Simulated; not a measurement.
## Zr_Al (+1) in a 54-atom cell of AlN (F-43m)

How does the lattice of AlN (F-43m) respond to Zr_Al at charge +1, and which states lie at the filling edge? The model is a cell of 54 host atoms with 1 Al taken out and 1 Zr put in.

Main program and level: unnamed code; plane-wave PAW DFT, r2SCAN; relaxation and single points of a defect supercell at fixed charge in a uniform background.

## 1. Set-up

The cell holds 54 atoms: 26 Al, 27 N and 1 Zr. Its edges and angles: a = 9.269 Å, b = 9.269 Å, c = 9.269 Å, α = 60.0°, β = 60.0°, γ = 60.0°. It derives from AlN (space group F-43m). Nearest the centre at fractional (0.333, 0.667, 0.667): Zr35 at 0.00 Å, N34 at 1.89 Å, N30 at 1.89 Å, N18 at 1.89 Å, N36 at 1.89 Å, Al23 at 3.09 Å, Al31 at 3.09 Å, Al5 at 3.09 Å. The cell carries charge +1.

As a file:

```xyz
54
Lattice="0.0000 6.5542 6.5542 6.5542 0.0000 6.5542 6.5542 6.5542 0.0000" Properties=species:S:1:pos:R:3 pbc="T T T"
Al    0.0000    0.0000    0.0000
N     1.0924    1.0924    1.0924
Al    2.1847    2.1847    0.0000
N     3.2771    3.2771    1.0924
Al    4.3695    4.3695    0.0000
N     5.4618    5.4618    1.0924
Al    2.1847    0.0000    2.1847
N     3.2771    1.0924    3.2771
Al    4.3695    2.1847    2.1847
N     5.4618    3.2771    3.2771
Al    6.5542    4.3695    2.1847
N     7.6466    5.4618    3.2771
Al    4.3695    0.0000    4.3695
N     5.4618    1.0924    5.4618
Al    6.5542    2.1847    4.3695
N     7.6466    3.2771    5.4618
Al    8.7389    4.3695    4.3695
N     9.8313    5.4618    5.4618
Al    0.0000    2.1847    2.1847
N     1.0924    3.2771    3.2771
Al    2.1847    4.3695    2.1847
N     3.2771    5.4618    3.2771
Al    4.3695    6.5542    2.1847
N     5.4618    7.6466    3.2771
Al    2.1847    2.1847    4.3695
N     3.2771    3.2771    5.4618
Al    4.3695    4.3695    4.3695
N     5.4618    5.4618    5.4618
Al    6.5542    6.5542    4.3695
N     7.6466    7.6466    5.4618
Al    4.3695    2.1847    6.5542
N     5.4618    3.2771    7.6466
Al    6.5542    4.3695    6.5542
N     7.6466    5.4618    7.6466
Zr    8.7389    6.5542    6.5542
N     9.8313    7.6466    7.6466
Al    0.0000    4.3695    4.3695
N     1.0924    5.4618    5.4618
Al    2.1847    6.5542    4.3695
N     3.2771    7.6466    5.4618
Al    4.3695    8.7389    4.3695
N     5.4618    9.8313    5.4618
Al    2.1847    4.3695    6.5542
N     3.2771    5.4618    7.6466
Al    4.3695    6.5542    6.5542
N     5.4618    7.6466    7.6466
Al    6.5542    8.7389    6.5542
N     7.6466    9.8313    7.6466
Al    4.3695    4.3695    8.7389
N     5.4618    5.4618    9.8313
Al    6.5542    6.5542    8.7389
N     7.6466    7.6466    9.8313
Al    8.7389    8.7389    8.7389
N     9.8313    9.8313    9.8313
```

The host's dielectric constants go in as inputs: 4.64 for the electrons alone, 8.51 with the ions, computed on the host (DFPT, PBEsol, on the r2SCAN cell), and a cell off the functional's own equilibrium shifts the ionic part.

The cell's shortest repeat is 9.3 Å.

## 2. Relaxation, r2SCAN

Random displacements of about 0.05 Å break the site symmetry at the start, so that the relaxation can reach a distorted minimum if there is one. Forces are taken at one point at (¼, ¼, ¼). The cell holds 1 electron fewer than the neutral one, with a uniform background that keeps it neutral on the whole.

File qp1.relax/input.yaml:

```yaml
crystal:
  lattice:
    - [0.0, 2.18472995, 2.18472995]
    - [2.18472995, 0.0, 2.18472995]
    - [2.18472995, 2.18472995, 0.0]
  atoms:
    - { symbol: Al, position: [0.0, 0.0, 0.0] }
    - { symbol: "N", position: [0.25, 0.25, 0.25] }
  supercell: [3, 3, 3]
  defects: [{ substitution: { at: 34, symbol: Zr } }]
total_charge: 1
basis:
  ecutwfc: 500
  xc_grid: 2
hamiltonian:
  xc: r2scan
  pseudopotentials: { kind: paw, paw: { folder: soft_1 } }
kpoints:
  mp_grid: { grid: [1, 1, 1], shift: [0.25, 0.25, 0.25] }
scf:
  occupations: { method: fixed }
  max_iter: 80
output:
  forces: true
  charged_corrections: { epsilon: 4.64, static_epsilon: 8.51 }
relax:
  f_tol: 0.02
  max_steps: 80
  random_displacement: { amplitude: 0.05, seed: 5743 }
checkpoint:
  write: "../qp1.relax.run"
  compress: false
  write_wavefunctions: true
  write_every: 100000
```

Started as:

```sh
> dft run input.yaml --threads 4 --pin off --max-ram 7536MiB --backend cpu --events-out ev --progress --plain --runs-dir out
```

Numbers of over 12 decimals in the logs are rounded to 6 here.

The program printed:

```text
[... repeated set-up lines and file paths are left out, and long positions are rounded to six places ...]
Engine: dft, aarch64-unknown-linux-gnu
Pseudopotentials: kind: paw
Pseudopotential: Al, paw, valence charge 3, recommended cutoff 500 eV (meta_gga), soft_1/Al.paw
Pseudopotential: N, paw, valence charge 5, recommended cutoff 500 eV (meta_gga), soft_1/N.paw
Pseudopotential: Zr, paw, valence charge 12, recommended cutoff 500 eV (meta_gga), soft_1/Zr.paw
Functional definition: r2SCAN
  parameter k0 = 0.174
  parameter k1 = 0.065
  parameter a1 = 4.9479
  exchange = r2scan_x(k0 = k0, k1 = k1, a1 = a1)
  correlation = r2scan_c
Crystal: 54 atoms, lattice volume = 563.102 Å³
Basis set: ecut = 500 eV, 14331 PW (Γ), exchange–correlation on 144×144×144 points (8 copies of the dense FFT grid, shifted against one another)
Bands: 166, of which v1, the nominal top of the filled ones, is band 112 counted from 1 (111 counted from 0)
Symmetry: 1 space group operations
k-points: 1
Non-local potential: Al, projectors of the file, l = 0: 2, l = 1: 2, l = 2: 1
Non-local potential: N, projectors of the file, l = 0: 2, l = 1: 2, l = 2: 1
Non-local potential: Zr, projectors of the file, l = 0: 3, l = 1: 2, l = 2: 2, l = 3: 1
PAW form: soft (Blöchl's): semilocal exchange-correlation on the pseudo side does not see the compensation charge
PAW frozen core: Al, regenerated for the run's functional (the file was generated under x = pbe(κ = 0.804, μ = 0.219515), c = pbe(β = 0.066725))
PAW frozen core: N, regenerated for the run's functional (the file was generated under x = pbe(κ = 0.804, μ = 0.219515), c = pbe(β = 0.066725))
PAW frozen core: Zr, regenerated for the run's functional (the file was generated under x = pbe(κ = 0.804, μ = 0.219515), c = pbe(β = 0.066725))
PAW one-centre angular grid: Al, 302 points (default); XC on 160 Gauss nodes
PAW one-centre angular grid: N, 302 points (default); XC on 160 Gauss nodes
PAW one-centre angular grid: Zr, 590 points (default); XC on 160 Gauss nodes
Initial density: superposition of atomic densities (chi_scale 0.1, normalization cell, long waves kept (reshape's long-wave potential 0.21 eV rms))
Initial wavefunctions: pseudopotential atomic-orbital guess
Functional: x = r2scan, c = r2scan; τ floored in thin density (d = 2e-4 eV/Å³)
SCF iter   1: F=—  HF=-28759.402016 eV  |F-HF|=—  |Δ(HF+E_count)|=         —  Δρ=1.40e-1  dr2=1.40e2  dr2_τ=1.54e1  ethr=3.10e-3  ⟨swp⟩=5.0  Hψ=541  notcnv=0  defer=52
preconditioner: auto → Resta (q_TF=auto, 2.340 Å⁻¹)  ε∞=3.4  [insulator: Δε(μ)=4.136 eV  Ē_g=14.858 eV  n_scr=112 (ndim 8)  ℏωp=23.0 eV  f_vac=0.000  ε∞_Penn≈3.4]
SCF iter   2: F=—  HF=-28723.951736 eV  |F-HF|=—  |Δ(HF+E_count)|=    3.55e1  Δρ=4.88e-2  dr2=1.16e1  dr2_τ=2.83e0  ethr=3.10e-3  ⟨swp⟩=4.0  Hψ=378  notcnv=0  defer=48
SCF iter   3: F=—  HF=-28725.882680 eV  |F-HF|=—  |Δ(HF+E_count)|=    1.93e0  Δρ=2.38e-2  dr2=2.22e0  dr2_τ=1.53e-1  ethr=3.10e-3  ⟨swp⟩=4.0  Hψ=395  notcnv=0  defer=48
SCF iter   4: F=—  HF=-28726.172727 eV  |F-HF|=—  |Δ(HF+E_count)|=   2.90e-1  Δρ=4.52e-3  dr2=8.78e-2  dr2_τ=2.84e-2  ethr=9.91e-4  ⟨swp⟩=3.0  Hψ=236  notcnv=0  defer=51
SCF iter   5: F=—  HF=-28726.179071 eV  |F-HF|=—  |Δ(HF+E_count)|=   6.34e-3  Δρ=1.34e-3  dr2=8.71e-3  dr2_τ=1.91e-3  ethr=3.92e-5  ⟨swp⟩=3.0  Hψ=236  notcnv=0  defer=52
SCF iter   6: F=—  HF=-28726.178350 eV  |F-HF|=—  |Δ(HF+E_count)|=   7.21e-4  Δρ=4.67e-4  dr2=9.80e-4  dr2_τ=1.32e-4  ethr=3.89e-6  ⟨swp⟩=2.0  Hψ=261  notcnv=0  defer=52
SCF iter   7: F=—  HF=-28726.178634 eV  |F-HF|=—  |Δ(HF+E_count)|=   2.83e-4  Δρ=1.14e-4  dr2=6.68e-5  dr2_τ=4.83e-6  ethr=4.38e-7  ⟨swp⟩=2.0  Hψ=216  notcnv=0  defer=52
SCF iter   8: F=—  HF=-28726.178652 eV  |F-HF|=—  |Δ(HF+E_count)|=   1.78e-5  Δρ=4.28e-5  dr2=1.01e-5  dr2_τ=1.52e-6  ethr=4.46e-9  ⟨swp⟩=4.0  Hψ=474  notcnv=0
SCF iter   9: F=-28726.178650 eV  HF=-28726.178650 eV  |F-HF|=4.37e-8  |Δ(HF+E_count)|=   1.65e-6  Δρ=5.82e-6  dr2=1.35e-7  dr2_τ=2.39e-8  ethr=4.46e-9  ⟨swp⟩=4.0  Hψ=395  notcnv=0
SCF 1 converged in 9 iterations: F = -28726.178650 eV  dr2 = 1.35e-7
  greatest PAW one-centre occupation: 1.007 electrons in one spin orbital (limit 2), on the Zr atom at site 34 (counted from 0), in its partial waves of l = 0
relax step   1: F+E_penalty+E_count = -28726.17864990 eV  Δ(F+E_penalty+E_count) = +0.000e0 eV  max|allowed force component| = 3.768e0 eV/Å  Δτ_max = 0.0000 Å  (9 SCF iters, dr2 threshold 1.00e-5 eV, accepted)
[... the SCF cycles and remarks between the steps are left out from here to the last step ...]
relax step   2: F+E_penalty+E_count = -28728.40808593 eV  Δ(F+E_penalty+E_count) = -2.229e0 eV  max|allowed force component| = 1.232e0 eV/Å  Δτ_max = 0.1388 Å  (6 SCF iters, dr2 threshold 1.00e-4 eV, accepted)
relax step   3: F+E_penalty+E_count = -28728.85793434 eV  Δ(F+E_penalty+E_count) = -4.498e-1 eV  max|allowed force component| = 2.061e-1 eV/Å  Δτ_max = 0.0446 Å  (5 SCF iters, dr2 threshold 9.49e-5 eV, accepted)
relax step   4: F+E_penalty+E_count = -28728.85984406 eV  Δ(F+E_penalty+E_count) = -1.910e-3 eV  max|allowed force component| = 1.740e-1 eV/Å  Δτ_max = 0.0278 Å  (5 SCF iters, dr2 threshold 2.65e-6 eV, accepted)
relax step   5: F+E_penalty+E_count = -28728.86508680 eV  Δ(F+E_penalty+E_count) = -5.243e-3 eV  max|allowed force component| = 3.791e-2 eV/Å  Δτ_max = 0.0140 Å  (5 SCF iters, dr2 threshold 1.89e-6 eV, accepted)
SCF iter   1: F=—  HF=-28728.865727 eV  |F-HF|=—  |Δ(HF+E_count)|=         —  Δρ=1.65e-4  dr2=1.77e-4  dr2_τ=3.56e-4  ethr=7.04e-7  ⟨swp⟩=4.0  Hψ=327  notcnv=0  defer=51
SCF iter   2: F=—  HF=-28728.865697 eV  |F-HF|=—  |Δ(HF+E_count)|=   3.03e-5  Δρ=7.88e-5  dr2=4.17e-5  dr2_τ=1.44e-6  ethr=7.88e-8  ⟨swp⟩=2.0  Hψ=275  notcnv=0  defer=45
SCF iter   3: F=—  HF=-28728.865433 eV  |F-HF|=—  |Δ(HF+E_count)|=   2.64e-4  Δρ=2.76e-5  dr2=3.96e-6  dr2_τ=7.08e-7  ethr=1.86e-8  ⟨swp⟩=2.0  Hψ=202  notcnv=0  defer=45
SCF iter   4: F=—  HF=-28728.865432 eV  |F-HF|=—  |Δ(HF+E_count)|=   2.87e-7  Δρ=7.31e-6  dr2=3.70e-7  dr2_τ=2.07e-8  ethr=1.77e-9  ⟨swp⟩=2.0  Hψ=225  notcnv=0  defer=45
SCF iter   5: F=-28728.865432 eV  HF=-28728.865432 eV  |F-HF|=2.49e-8  |Δ(HF+E_count)|=   5.60e-8  Δρ=2.57e-6  dr2=4.07e-8  dr2_τ=7.38e-9  ethr=4.46e-11  ⟨swp⟩=4.0  Hψ=447  notcnv=0
SCF 6 converged in 5 iterations: F = -28728.865432 eV  dr2 = 4.07e-8
relax step   6: F+E_penalty+E_count = -28728.86543235 eV  Δ(F+E_penalty+E_count) = -3.456e-4 eV  max|allowed force component| = 5.621e-3 eV/Å  Δτ_max = 0.0016 Å  (5 SCF iters, accepted)
NSCF: frozen V_eff on 1 k-points
the band table was solved once a step of the walk had ended and its energy, with any forces and stress, was formed, with the checks that follow a solve (986 applications of the Hamiltonian). They found nothing against the state; [...]
iter 1 solved again at ethr=1.83e-11 eV; its pass at ethr=3.10e-3 eV (dr2=4.09e-8 eV) is discarded
SCF iter   1: F=—  HF=-28728.865432 eV  |F-HF|=—  |Δ(HF+E_count)|=         —  Δρ=2.57e-6  dr2=4.06e-8  dr2_τ=7.38e-9  ethr=1.83e-11  ⟨swp⟩=1.0  Hψ=461  notcnv=0
SCF iter   2: F=-28728.865432 eV  HF=-28728.865432 eV  |F-HF|=8.80e-10  |Δ(HF+E_count)|=   5.87e-9  Δρ=7.59e-7  dr2=3.70e-9  dr2_τ=1.23e-9  ethr=1.81e-11  ⟨swp⟩=4.0  Hψ=395  notcnv=0
SCF 7 converged in 2 iterations: F = -28728.865432 eV  dr2 = 3.70e-9
NSCF: frozen V_eff on 1 k-points
the band table was solved once a step of the walk had ended and its energy, with any forces and stress, was formed, with the checks that follow a solve (644 applications of the Hamiltonian). They found nothing against the state; [...]
SCF converged after 2 iterations
Free energy (F): -28728.865432 eV
Harris-Foulkes:  -28728.865432 eV  (|F-HF|=8.80e-10)
Internal energy: -28728.865432 eV  (E = F + TS)
E sigma→0 (E₀):  -28728.865432 eV
Fermi energy:    7.063641 eV
--- Per-component energies (eV) ---
  E_band       = 206.904037
  E_kinetic    = 4557.085505
  E_local      = -6616.039089  (includes V_loc(G=0)·N_el)
  E_nonlocal   = 1241.351328
  E_hartree    = 2473.760449
  E_xc         = -2707.642675
  E_vxc        = -3344.391624  (∫ρ·V_xc dr)
  E_paw        = -18841.941021  (= ΣΔE_a)
  E_vpaw       = -758.252783  (= ΣTr[D̂ρ^β])
  E_aug_tail   = -0.000149  (compensation charges beyond the density's cutoff)
  E_vtau       = 179.629649  (kinetic-family band-sum trace: ∫τ·v_τ [+ j·A + Jᵃ·Aᵃ] dr)
  E_ewald      = -8832.913979
  E_core_change = -2.525802  (= ΣΔE_core)
  E_smearing   = -0.000000  (= −TS)
  E_closure    = -0.000000  (closes the sum)
  E_deformation_potential = 17.670578  (in the stress; not in F)
  Σ components = -28728.865432   (vs F -28728.865432, Δ=0.00e0)
--- Forces (eV/Å), atoms counted from 1 ---
  atom   1  Al     0.00114876     0.00074440     0.00184636
  atom   2  N     -0.00061780    -0.00148039    -0.00112301
  [... 2 atoms left out ...]
  atom   5  Al    -0.00097053     0.00269327    -0.00065986
  [... 7 atoms left out ...]
  atom  13  Al    -0.00110207     0.00056769     0.00416117
  [... 4 atoms left out ...]
  atom  18  N      0.00152675    -0.00079762     0.00083375
  [... 4 atoms left out ...]
  atom  23  Al     0.00152634    -0.00112391     0.00041035
  [... 6 atoms left out ...]
  atom  30  N     -0.00266407     0.00259772    -0.00231358
  atom  31  Al     0.00023284     0.00135766    -0.00273307
  [... 2 atoms left out ...]
  atom  34  N      0.00566388     0.00463783    -0.00243229
  atom  35  Zr    -0.00152180    -0.00329565     0.00042751
  atom  36  N     -0.00190132    -0.00270074    -0.00144466
  [... 16 atoms left out ...]
  atom  53  Al     0.00051093     0.00064058     0.00014769
  [... 1 atom left out ...]
  max |Σ_I F_I| component: 4.42e-3 eV/Å
--- Charged-cell corrections in eV (Makov–Payne, q = +1.000 e, ε = 8.510) ---
  F (periodic)     = -28728.865432  (uncorrected; the corrections below are reported, never added to it)
  E_corr1          = +0.295917  (monopole, q²α_M/2εL)
  F Makov-Payne    = -28728.569516  (F + E_corr1; no measured alignment; for a localised charge, not one spread in a band: unchecked)
  no potential alignment in this run, which stands beside a crystal: run the host's input off dft write-host-input, and read the two finished runs by dft place-levels (neither reads a slab, a wire or a sheet, whose cell leaves a vacuum)
--- Band table (eV) ---
  k-point 0: bands = ["-41.3155", "-19.0001", "-18.9960", "-18.9954", [... 158 left out ...] "18.4503", "18.5836", "18.5837", "18.7716"]
--- Relaxed structure (6 steps of the walk, 6 accepted, 0 SCFs on fresh bases) ---
  F+E_penalty+E_count = -28728.86543235 eV   max|allowed force component| = 5.621e-3 eV/Å
  atoms:
    - { symbol: Al, position: [-0.000334, 0.000295, 0.000171] }
    - { symbol: N, position: [0.083881, 0.083416, 0.083274] }
    [... 2 atoms left out ...]
    - { symbol: Al, position: [-0.004927, 0.006215, 0.665974] }
    [... 7 atoms left out ...]
    - { symbol: Al, position: [-0.004929, 0.666132, 0.006042] }
    [... 4 atoms left out ...]
    - { symbol: N, position: [0.064795, 0.756644, 0.756484] }
    [... 4 atoms left out ...]
    - { symbol: Al, position: [0.332954, 0.005178, 0.665862] }
    [... 6 atoms left out ...]
    - { symbol: N, position: [0.423561, 0.397916, 0.756469] }
    - { symbol: Al, position: [0.332949, 0.666034, 0.004997] }
    [... 2 atoms left out ...]
    - { symbol: N, position: [0.423608, 0.756678, 0.397585] }
    - { symbol: Zr, position: [0.332516, 0.665620, 0.665356] }
    - { symbol: N, position: [0.422316, 0.755385, 0.755217] }
    [... 16 atoms left out ...]
    - { symbol: Al, position: [0.672109, 0.666023, 0.665862] }
    [... 1 atom left out ...]
```

Run time: 47 s. Hardware: 4 threads of Arm Neoverse V2, shared host; peak memory 1.2 GiB; 2.8 min of CPU time.

Step by step:

| step | energy less that of the first step (eV) | largest force component (eV/Å) |
| --- | --- | --- |
| 1 | 0.0000 | 3.7682 |
| 2 | -2.2294 | 1.2320 |
| 3 | -2.6793 | 0.2061 |
| 4 | -2.6812 | 0.1740 |
| 5 | -2.6864 | 0.0379 |
| 6 | -2.6868 | 0.0056 |

The atoms that moved most (Å, from the sites as typed, ahead of the random displacement, the mean shift of all atoms taken out):

| atom | dx | dy | dz | length |
| --- | --- | --- | --- | --- |
| N34 | -0.080 | -0.080 | 0.088 | 0.143 |
| N18 | 0.088 | -0.079 | -0.079 | 0.142 |
| N30 | -0.079 | 0.087 | -0.079 | 0.142 |
| N36 | 0.071 | 0.071 | 0.071 | 0.123 |
| Al33 | -0.041 | -0.041 | -0.004 | 0.058 |
| Al17 | -0.005 | -0.041 | -0.041 | 0.058 |
| Al29 | -0.040 | -0.005 | -0.040 | 0.057 |
| Al51 | -0.037 | 0.007 | 0.038 | 0.053 |

The largest force component ends at 0.0056 eV/Å, within the tolerance of 0.02 eV/Å. The energy fell by 2.69 eV, counted from the randomly displaced start.

Neighbours of Zr35 at the end:

| atom | distance (Å) |
| --- | --- |
| N30 | 2.026 |
| N18 | 2.026 |
| N34 | 2.027 |
| N36 | 2.039 |
| Al33 | 3.127 |
| Al17 | 3.128 |
| Al29 | 3.128 |
| Al21 | 3.142 |
| Al51 | 3.142 |
| Al5 | 3.143 |
| Al47 | 3.143 |
| Al25 | 3.143 |
| Al13 | 3.143 |
| Al23 | 3.152 |
| Al53 | 3.152 |
| Al31 | 3.152 |

[end of part 1 of 2]

[Logs are printed without paths, hosts, clocks, repeated set-up lines and the standing remarks that a program may print on its own settings, such as how far it seeks lower states.]

[Hosts, paths, dates, database ids (printed as entryN), source tags and the programs' standing remarks are cut or masked in the printed files.]

[A defect's name tells the site on which it was built; relaxed atoms can leave that site.]

[For some hosts the program warned that the k-mesh of the response run may be too coarse for force constants and the static dielectric constant; such warnings are not shown here.]
